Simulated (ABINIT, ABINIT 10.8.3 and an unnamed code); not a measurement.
**Do two plane-wave codes agree on BaTiO3 (P4mm)?**

At matched settings, how closely do two programs agree for BaTiO3 (P4mm)?

Program: ABINIT 10.8.3 and the unnamed code. Level of theory: PBE and many-body steps on it, plane waves. Results are calculated unless marked as measured.

### 1. Set-up

It takes space group P4mm (No. 99, tetragonal). The conventional cell has a = 3.990 Å, b = 3.990 Å, c = 4.023 Å, α = 90.00°, β = 90.00°, γ = 90.00°. Nearest to Ba lie 12 O at 2.80 to 2.87 Å. Nearest to Ti lie 6 O at 1.84 to 2.18 Å. Nearest to O lie 2 Ti at 1.84 to 2.18 Å and 4 Ba at 2.82 Å. O has 2 Ti at 2.00 Å and 4 Ba at 2.80 to 2.87 Å nearest. Farther neighbours and most contacts between anions are not listed.

The cell and positions come from the Crystallography Open Database and are kept as given unless a step says otherwise. Spin-orbit coupling is left out unless a step names it.

### 2. Empty states on the mesh, 4×4×4 mesh, 322 bands

This step: ABINIT 10.8.3; DFT, PBE, plane waves, norm-conserving pseudopotentials.

The sums over transitions need many empty states on a uniform mesh; this step solves for them.

Contents of run.abi:

```
acell 3*1.0 Angstrom
rprim 
  3.990480000000 0.000000000000 0.000000000000
  0.000000000000 3.990480000000 0.000000000000
  0.000000000000 0.000000000000 4.023030000000
ntypat 3
znucl 56 22 8
natom 5
typat 1 2 3 3 3
xred 
  0.000000000000 0.000000000000 0.000000000000
  0.500000000000 0.500000000000 0.522000000000
  0.500000000000 0.500000000000 0.979000000000
  0.500000000000 0.000000000000 0.488000000000
  0.000000000000 0.500000000000 0.488000000000
pp_dirpath "pseudos"
pseudos "Ba.upf, Ti.upf, O.upf"
ecut 38
ngkpt 4 4 4
nshiftk 1
shiftk 0 0 0
kptopt 1
chksymbreak 0
irdden 1
istwfk *1
nband 322
prtvol 0
optdriver 6
gwr_task "HDIAGO"
paral_kgb 0
occopt 1
indata_prefix "in"
outdata_prefix "out"
tmpdata_prefix "tmp"
```

On the command line:

```console
OMP_NUM_THREADS=1 mpirun -n 4 abinit run.abi > log
```

Output:

```text
.Version 10.8.3 of ABINIT. v10.8.2 released Aug 2026.

 Symmetries : space group P4 m m (# 99); Bravais tP (primitive tetrag.)
[... echo of the input left out ...]
== DATASET  1 ==================================================================
-   mpi_nproc: 4, omp_nthreads: 1 (-1 if OMP is not activated)

--- !DatasetInfo
iteration_state: {dtset: 1, }
dimensions: {natom: 5, nkpt: 18, mband: 322, nsppol: 1, nspinor: 1, nspden: 1, mpw: 4868, }
cutoff_energies: {ecut:  38.0, pawecutdg:  -1.0, }
[...]
Indirect band gap semiconductor
 Fundamental gap:     1.851 (eV)
   VBM:     6.718 (eV) at k: [ 5.0000E-01,  5.0000E-01,  5.0000E-01]
   CBM:     8.569 (eV) at k: [ 0.0000E+00,  0.0000E+00,  0.0000E+00]
 Direct gap:         2.222 (eV) at k: [ 0.0000E+00,  0.0000E+00,  0.0000E+00]

== END DATASET(S) ==============================================================
================================================================================

 -outvars: echo values of variables after computation  --------
           etotal      0.0000000000E+00
            nband         322
             nkpt          18
          spgroup          99
 [... the other variables as echoed above ...]

 Calculation completed.
```

Wall time 6.7 min (4 MPI ranks of Arm Neoverse V1, shared host); peak memory 5.3 GiB; 27 min of CPU time.

Numbers from this step:

* gap: 1.851 eV
* k of the valence top: 0.5, 0.5, 0.5
* k of the conduction bottom: 0, 0, 0
* least direct gap: 2.222 eV
* k points computed: 18
* lowest point of the top converged band, above the valence top: 145.1917 eV

On this mesh the gap is 1.851 eV.

The density comes from a self-consistent run that is not shown.

### 3. Screening, 4×4×4 mesh, 140 bands, screening to 141.5 eV

The RPA dielectric matrix is built and inverted for each q.

This step: RPA screening on PBE, plane waves, norm-conserving pseudopotentials.

Changes to run.abi since step 2:

```diff
@@ -23,10 +23,11 @@
 chksymbreak 0
-irdden 1
 istwfk *1
-nband 322
-prtvol 0
-optdriver 6
-gwr_task "HDIAGO"
-paral_kgb 0
 occopt 1
+irdwfk 1
+optdriver 3
+nband 140
+ecuteps 5.2
+inclvkb 2
+awtr 1
+symchi 1
 indata_prefix "in"
```

Output:

```text
.Version 10.8.3 of ABINIT. v10.8.2 released Aug 2026.

 Symmetries : space group P4 m m (# 99); Bravais tP (primitive tetrag.)
[... echo of the input left out ...]
== DATASET  1 ==================================================================
-   mpi_nproc: 4, omp_nthreads: 1 (-1 if OMP is not activated)

--- !DatasetInfo
iteration_state: {dtset: 1, }
dimensions: {natom: 5, nkpt: 18, mband: 140, nsppol: 1, nspinor: 1, nspden: 1, mpw: 4868, }
cutoff_energies: {ecut:  38.0, pawecutdg:  -1.0, }
electrons: {nelect:   4.00000000E+01, charge:   0.00000000E+00, occopt:   1.00000000E+00, tsmear:   1.00000000E-02, }

 SCREENING: Calculation of the susceptibility and dielectric matrices

 Based on a program developped by R.W. Godby, V. Olevano, G. Onida, and L. Reining.
 Incorporated in ABINIT by V. Olevano, G.-M. Rignanese, and M. Torrent.
.Using double precision arithmetic ; gwpc =  8

[... cell and pseudopotentials left out ...]
--------------------------------------------------------------------------------

 ==== K-mesh for the wavefunctions ====
 Number of points in the irreducible wedge :    18
[... list of points left out ...]
 Together with  8 symmetry operations and time-reversal symmetry
 yields    64 points in the full Brillouin Zone.

 ==== Q-mesh for the screening function ====
 Number of points in the irreducible wedge :    18
[... list of points left out ...]
 Together with  8 symmetry operations and time-reversal symmetry
 yields    64 points in the full Brillouin Zone.

 setmesh: FFT mesh size selected  =    30x   30x   30
          total number of points  =        27000

 vcoul_init : cutoff-mode = AUXILIARY_FUNCTION
 q-points for optical limit:   1
     1)      0.000010    0.000020    0.000030

- screening: taking advantage of time-reversal symmetry
- Maximum band index for partially occupied states nbvw = 20
- Remaining bands to be divided among processors   nbcw = 120
- Number of bands treated by each node ~30

 Number of electrons calculated from density =   40.0000; Expected =   40.0000
 average of density, n =  0.092525
 r_s =    1.3716
 omega_plasma =   29.3417 [eV]

 calculating chi0 at frequencies [eV] :
  1    0.000000E+00    0.000000E+00
  2    0.000000E+00    2.934172E+01

--------------------------------------------------------------------------------
  q-point number  1        q = ( 0.000000, 0.000000, 0.000000) [r.l.u.]
--------------------------------------------------------------------------------
[... chi0 elements left out ...]
 For q-point:  0.000010 0.000020 0.000030
  dielectric constant =   5.8014
  dielectric constant without local fields =   6.4321

  Average fulfillment of the sum rule on Im[epsilon] for q-point    1 :     68.46  [%]
[... wings left out ...]
  q-point number  2        q = ( 0.250000, 0.000000, 0.000000) [r.l.u.]
--------------------------------------------------------------------------------
[... chi0 elements left out ...]
  Average fulfillment of the sum rule on Im[epsilon] for q-point    2 :     79.20  [%]

 [... 16 further q-points ...]
```

The job ended after 3.8 min (4 MPI ranks; peak memory 2.1 GiB).

This step gave:

| Item | Value |
| --- | --- |
| ε∞ with local fields, on this mesh, along the program's q direction | 5.801 |
| the same without local fields | 6.432 |
| plasma frequency | 29.34 eV |
| plane waves in the screening matrix | 251 |

Local fields lower ε∞ by 10 %. On a Γ-centred mesh this coarse the value itself is usually too large, while a short band sum pulls it down.

### 4. ABINIT, norm-conserving, Godby-Needs plasmon pole

The self-energy is evaluated for the states that the input lists, and the levels follow from it, in one-shot runs by the linearised quasiparticle equation.

This step: G0W0 on PBE, plane waves, norm-conserving pseudopotentials.

Changes to run.abi since step 3:

```diff
@@ -26,8 +26,17 @@
 irdwfk 1
-optdriver 3
+optdriver 4
 nband 140
+gwcalctyp 0
+ecutsigx 38
+symsigma 1
+nkptgw 2
+kptgw 
+  0.5000000000 0.5000000000 0.5000000000
+  0.0000000000 0.0000000000 0.0000000000
+bdgw 
+  18 23
+  19 23
 ecuteps 5.2
-inclvkb 2
-awtr 1
-symchi 1
+irdscr 1
+ppmodel 1
 indata_prefix "in"
```

Output:

```text
.Version 10.8.3 of ABINIT. v10.8.2 released Aug 2026.

 Symmetries : space group P4 m m (# 99); Bravais tP (primitive tetrag.)
[... echo of the input left out ...]
== DATASET  1 ==================================================================
-   mpi_nproc: 4, omp_nthreads: 1 (-1 if OMP is not activated)

--- !DatasetInfo
iteration_state: {dtset: 1, }
dimensions: {natom: 5, nkpt: 18, mband: 140, nsppol: 1, nspinor: 1, nspden: 1, mpw: 4868, }
cutoff_energies: {ecut:  38.0, pawecutdg:  -1.0, }
electrons: {nelect:   4.00000000E+01, charge:   0.00000000E+00, occopt:   1.00000000E+00, tsmear:   1.00000000E-02, }

 SIGMA: Calculation of the GW corrections

 Based on a program developped by R.W. Godby, V. Olevano, G. Onida, and L. Reining.
 Incorporated in ABINIT by V. Olevano, G.-M. Rignanese, and M. Torrent.
.Using double precision arithmetic ; gwpc =  8

[... cell and pseudopotentials left out ...]
--------------------------------------------------------------------------------

 ==== K-mesh for the wavefunctions ====
 Number of points in the irreducible wedge :    18
[... list of points left out ...]
 Together with  8 symmetry operations and time-reversal symmetry
 yields    64 points in the full Brillouin Zone.

 ==== Q-mesh for screening function ====
 Number of points in the irreducible wedge :    18
[... list of points left out ...]
 Together with  8 symmetry operations and time-reversal symmetry
 yields    64 points in the full Brillouin Zone.

 vcoul_init : cutoff-mode = AUXILIARY_FUNCTION
 q-points for optical limit:   1
     1)      0.000010    0.000020    0.000030
 setmesh: FFT mesh size selected  =    45x   45x   45
          total number of points  =        91125

 Number of electrons calculated from density =   40.0000; Expected =   40.0000
 average of density, n =  0.092525
 r_s =    1.3716
 omega_plasma =   29.3417 [eV]

 === KS Band Gaps ===
  >>>> For spin  1
   Minimum direct gap =   2.2217 [eV], located at k-point      :   0.0000  0.0000  0.0000
   Fundamental gap    =   1.8512 [eV], Top of valence bands at :   0.5000  0.5000  0.5000
                                       Bottom of conduction at :   0.0000  0.0000  0.0000
 SIGMA fundamental parameters:
 PLASMON POLE MODEL  1
 number of plane-waves for SigmaX                 4865
 number of plane-waves for SigmaC and W            251
 number of plane-waves for wavefunctions          4865
 number of bands                                   140
 number of independent spin polarizations            1
 number of spinorial components                      1
 number of k-points in IBZ                          18
 number of q-points in IBZ                          18
 number of symmetry operations                       8
 number of k-points in BZ                           64
 number of q-points in BZ                           64
 number of frequencies for dSigma/dE                 9
 frequency step for dSigma/dE [eV]                0.25
 number of omega for Sigma on real axis              0
 max omega for Sigma on real axis  [eV]           0.00
 zcut for avoiding poles [eV]                     0.10

 EPSILON^-1 parameters (SCR file):
 dimension of the eps^-1 matrix on file            251
 dimension of the eps^-1 matrix used               251
 number of plane-waves for wavefunctions          4865
 number of bands                                   140
 number of q-points in IBZ                          18
 number of frequencies                               2
 number of real frequencies                          1
 number of imag frequencies                          1

 matrix elements of self-energy operator (all in [eV])

 Perturbative Calculation

--- !SelfEnergy_ee
iteration_state: {dtset: 1, }
kpoint     : [   0.500,    0.500,    0.500, ]
spin       : 1
KS_gap     :    4.248
QP_gap     :    6.080
Delta_QP_KS:    1.832
data: !SigmaeeData |
     Band     E0 <VxcDFT>   SigX SigC(E0)      Z dSigC/dE  Sig(E)    E-E0       E
       18   6.542 -19.963 -24.993   4.955   0.766  -0.306 -20.021  -0.057   6.484
       19   6.542 -19.963 -24.993   4.955   0.766  -0.306 -20.021  -0.057   6.484
       20   6.718 -20.008 -25.051   5.008   0.764  -0.309 -20.034  -0.027   6.691
       21  10.965 -21.853 -13.090  -6.336   0.744  -0.344 -20.048   1.805  12.771
       22  10.977 -21.854 -13.211  -6.171   0.743  -0.345 -20.017   1.837  12.815
       23  10.977 -21.854 -13.211  -6.171   0.743  -0.345 -20.017   1.837  12.815

--- !SelfEnergy_ee
iteration_state: {dtset: 1, }
kpoint     : [   0.000,    0.000,    0.000, ]
spin       : 1
KS_gap     :    2.222
QP_gap     :    3.741
Delta_QP_KS:    1.519
data: !SigmaeeData |
     Band     E0 <VxcDFT>   SigX SigC(E0)      Z dSigC/dE  Sig(E)    E-E0       E
       19   6.347 -20.006 -24.534   4.475   0.771  -0.298 -20.047  -0.042   6.306
       20   6.347 -20.006 -24.534   4.475   0.771  -0.298 -20.047  -0.042   6.306
       21   8.569 -18.775 -11.365  -5.517   0.781  -0.281 -17.297   1.477  10.046
       22   8.936 -19.060 -12.059  -5.074   0.779  -0.284 -17.559   1.502  10.438
       23   8.936 -19.060 -12.059  -5.074   0.779  -0.284 -17.559   1.502  10.438

== END DATASET(S) ==============================================================
================================================================================

 -outvars: echo values of variables after computation  --------
           etotal      0.0000000000E+00
            nband         140
             nkpt          18
          spgroup          99
 [... the other variables as echoed above ...]

 Calculation completed.
```

The job ended after 27 s (4 MPI ranks; peak memory 1.8 GiB; 1.8 min of CPU time).

This step gave:

* G0W0 gap on the points computed: 3.355 eV
* starting gap on the mesh: 1.851 eV
* k of the valence top: 0.5, 0.5, 0.5
* k of the conduction bottom: 0, 0, 0
* Z at the valence top: 0.764
* Z at the conduction bottom: 0.781
* least direct G0W0 gap on the computed points: 3.740 eV

The gap on the mesh goes from 1.85 eV to 3.35 eV, a correction of +1.50 eV.

### 5. Screening, 4×4×4 mesh, 140 bands, screening to 141.5 eV

This step: RPA screening on PBE, plane waves, norm-conserving pseudopotentials.

Changes to run.abi since step 4:

```diff
@@ -26,17 +26,14 @@
 irdwfk 1
-optdriver 4
+optdriver 3
 nband 140
-gwcalctyp 0
-ecutsigx 38
-symsigma 1
-nkptgw 2
-kptgw 
-  0.5000000000 0.5000000000 0.5000000000
-  0.0000000000 0.0000000000 0.0000000000
-bdgw 
-  18 23
-  19 23
 ecuteps 5.2
-irdscr 1
-ppmodel 1
+inclvkb 2
+awtr 1
+symchi 1
+gwcalctyp 2
+nfreqre 16
+freqremax 40 eV
+nfreqim 8
+spmeth 1
+nomegasf 120
 indata_prefix "in"
```

Output:

```text
.Version 10.8.3 of ABINIT. v10.8.2 released Aug 2026.

 Symmetries : space group P4 m m (# 99); Bravais tP (primitive tetrag.)
[... echo of the input left out ...]
== DATASET  1 ==================================================================
-   mpi_nproc: 4, omp_nthreads: 1 (-1 if OMP is not activated)

--- !DatasetInfo
iteration_state: {dtset: 1, }
dimensions: {natom: 5, nkpt: 18, mband: 140, nsppol: 1, nspinor: 1, nspden: 1, mpw: 4868, }
cutoff_energies: {ecut:  38.0, pawecutdg:  -1.0, }
electrons: {nelect:   4.00000000E+01, charge:   0.00000000E+00, occopt:   1.00000000E+00, tsmear:   1.00000000E-02, }

 SCREENING: Calculation of the susceptibility and dielectric matrices

 Based on a program developped by R.W. Godby, V. Olevano, G. Onida, and L. Reining.
 Incorporated in ABINIT by V. Olevano, G.-M. Rignanese, and M. Torrent.
.Using double precision arithmetic ; gwpc =  8

[... cell and pseudopotentials left out ...]
--------------------------------------------------------------------------------

 ==== K-mesh for the wavefunctions ====
 Number of points in the irreducible wedge :    18
[... list of points left out ...]
 Together with  8 symmetry operations and time-reversal symmetry
 yields    64 points in the full Brillouin Zone.

 ==== Q-mesh for the screening function ====
 Number of points in the irreducible wedge :    18
[... list of points left out ...]
 Together with  8 symmetry operations and time-reversal symmetry
 yields    64 points in the full Brillouin Zone.

 setmesh: FFT mesh size selected  =    30x   30x   30
          total number of points  =        27000

 vcoul_init : cutoff-mode = AUXILIARY_FUNCTION
 q-points for optical limit:   1
     1)      0.000010    0.000020    0.000030

- screening: taking advantage of time-reversal symmetry
- Maximum band index for partially occupied states nbvw = 20
- Remaining bands to be divided among processors   nbcw = 120
- Number of bands treated by each node ~30

 Number of electrons calculated from density =   40.0000; Expected =   40.0000
 average of density, n =  0.092525
 r_s =    1.3716
 omega_plasma =   29.3417 [eV]

 calculating chi0 at frequencies [eV] :
  1    0.000000E+00    0.000000E+00
  2    2.666667E+00    0.000000E+00
  3    5.333333E+00    0.000000E+00
[...]
23    0.000000E+00    7.472825E+01
 24    0.000000E+00    1.052182E+02

--------------------------------------------------------------------------------
  q-point number  1        q = ( 0.000000, 0.000000, 0.000000) [r.l.u.]
--------------------------------------------------------------------------------
[... chi0 elements left out ...]
  [... further frequencies ...]

 No. of calculated frequencies >  15, stop printing
 For q-point:  0.000010 0.000020 0.000030
  dielectric constant =   5.8820
  dielectric constant without local fields =   6.5263

  Average fulfillment of the sum rule on Im[epsilon] for q-point    1 :     68.46  [%]
[... wings left out ...]
  q-point number  2        q = ( 0.250000, 0.000000, 0.000000) [r.l.u.]
--------------------------------------------------------------------------------
[... chi0 elements left out ...]
  [... further frequencies ...]

 No. of calculated frequencies >  15, stop printing
  Average fulfillment of the sum rule on Im[epsilon] for q-point    2 :     79.21  [%]

 [... 16 further q-points ...]
```

Run time: 6 min. Hardware: 4 MPI ranks; peak memory 2.5 GiB.

Numbers from this step:

- ε∞ with local fields, on this mesh, along the program's q direction: 5.882
- the same without local fields: 6.526
- plasma frequency: 29.34 eV
- plane waves in the screening matrix: 251

(Part 1 of 2 ends here.)

[Paths, hosts, dates, memory and timing lines, banners, echoed tables and standing remarks are left out of the program output.]

[Logs are printed without paths, hosts, clocks, repeated set-up lines and the standing remarks that a program may print on its own settings, such as how far it seeks lower states.]

[Runs of the session that timed out or met a known fault of the program may be left out.]

[Hosts, paths, dates, database ids (printed as entryN), source tags and the programs' standing remarks are cut or masked in the printed files.]

[G0W0 gaps are taken among the corrected bands and points alone; a level outside them can change the order at an edge.]

[Where the unnamed code stands beside ABINIT at settings called matched, ABINIT's density can come from a denser mesh and the files from another edition; pairs whose starting gaps differed by over 0.03 eV were left out, so agreement reads better than it is.]
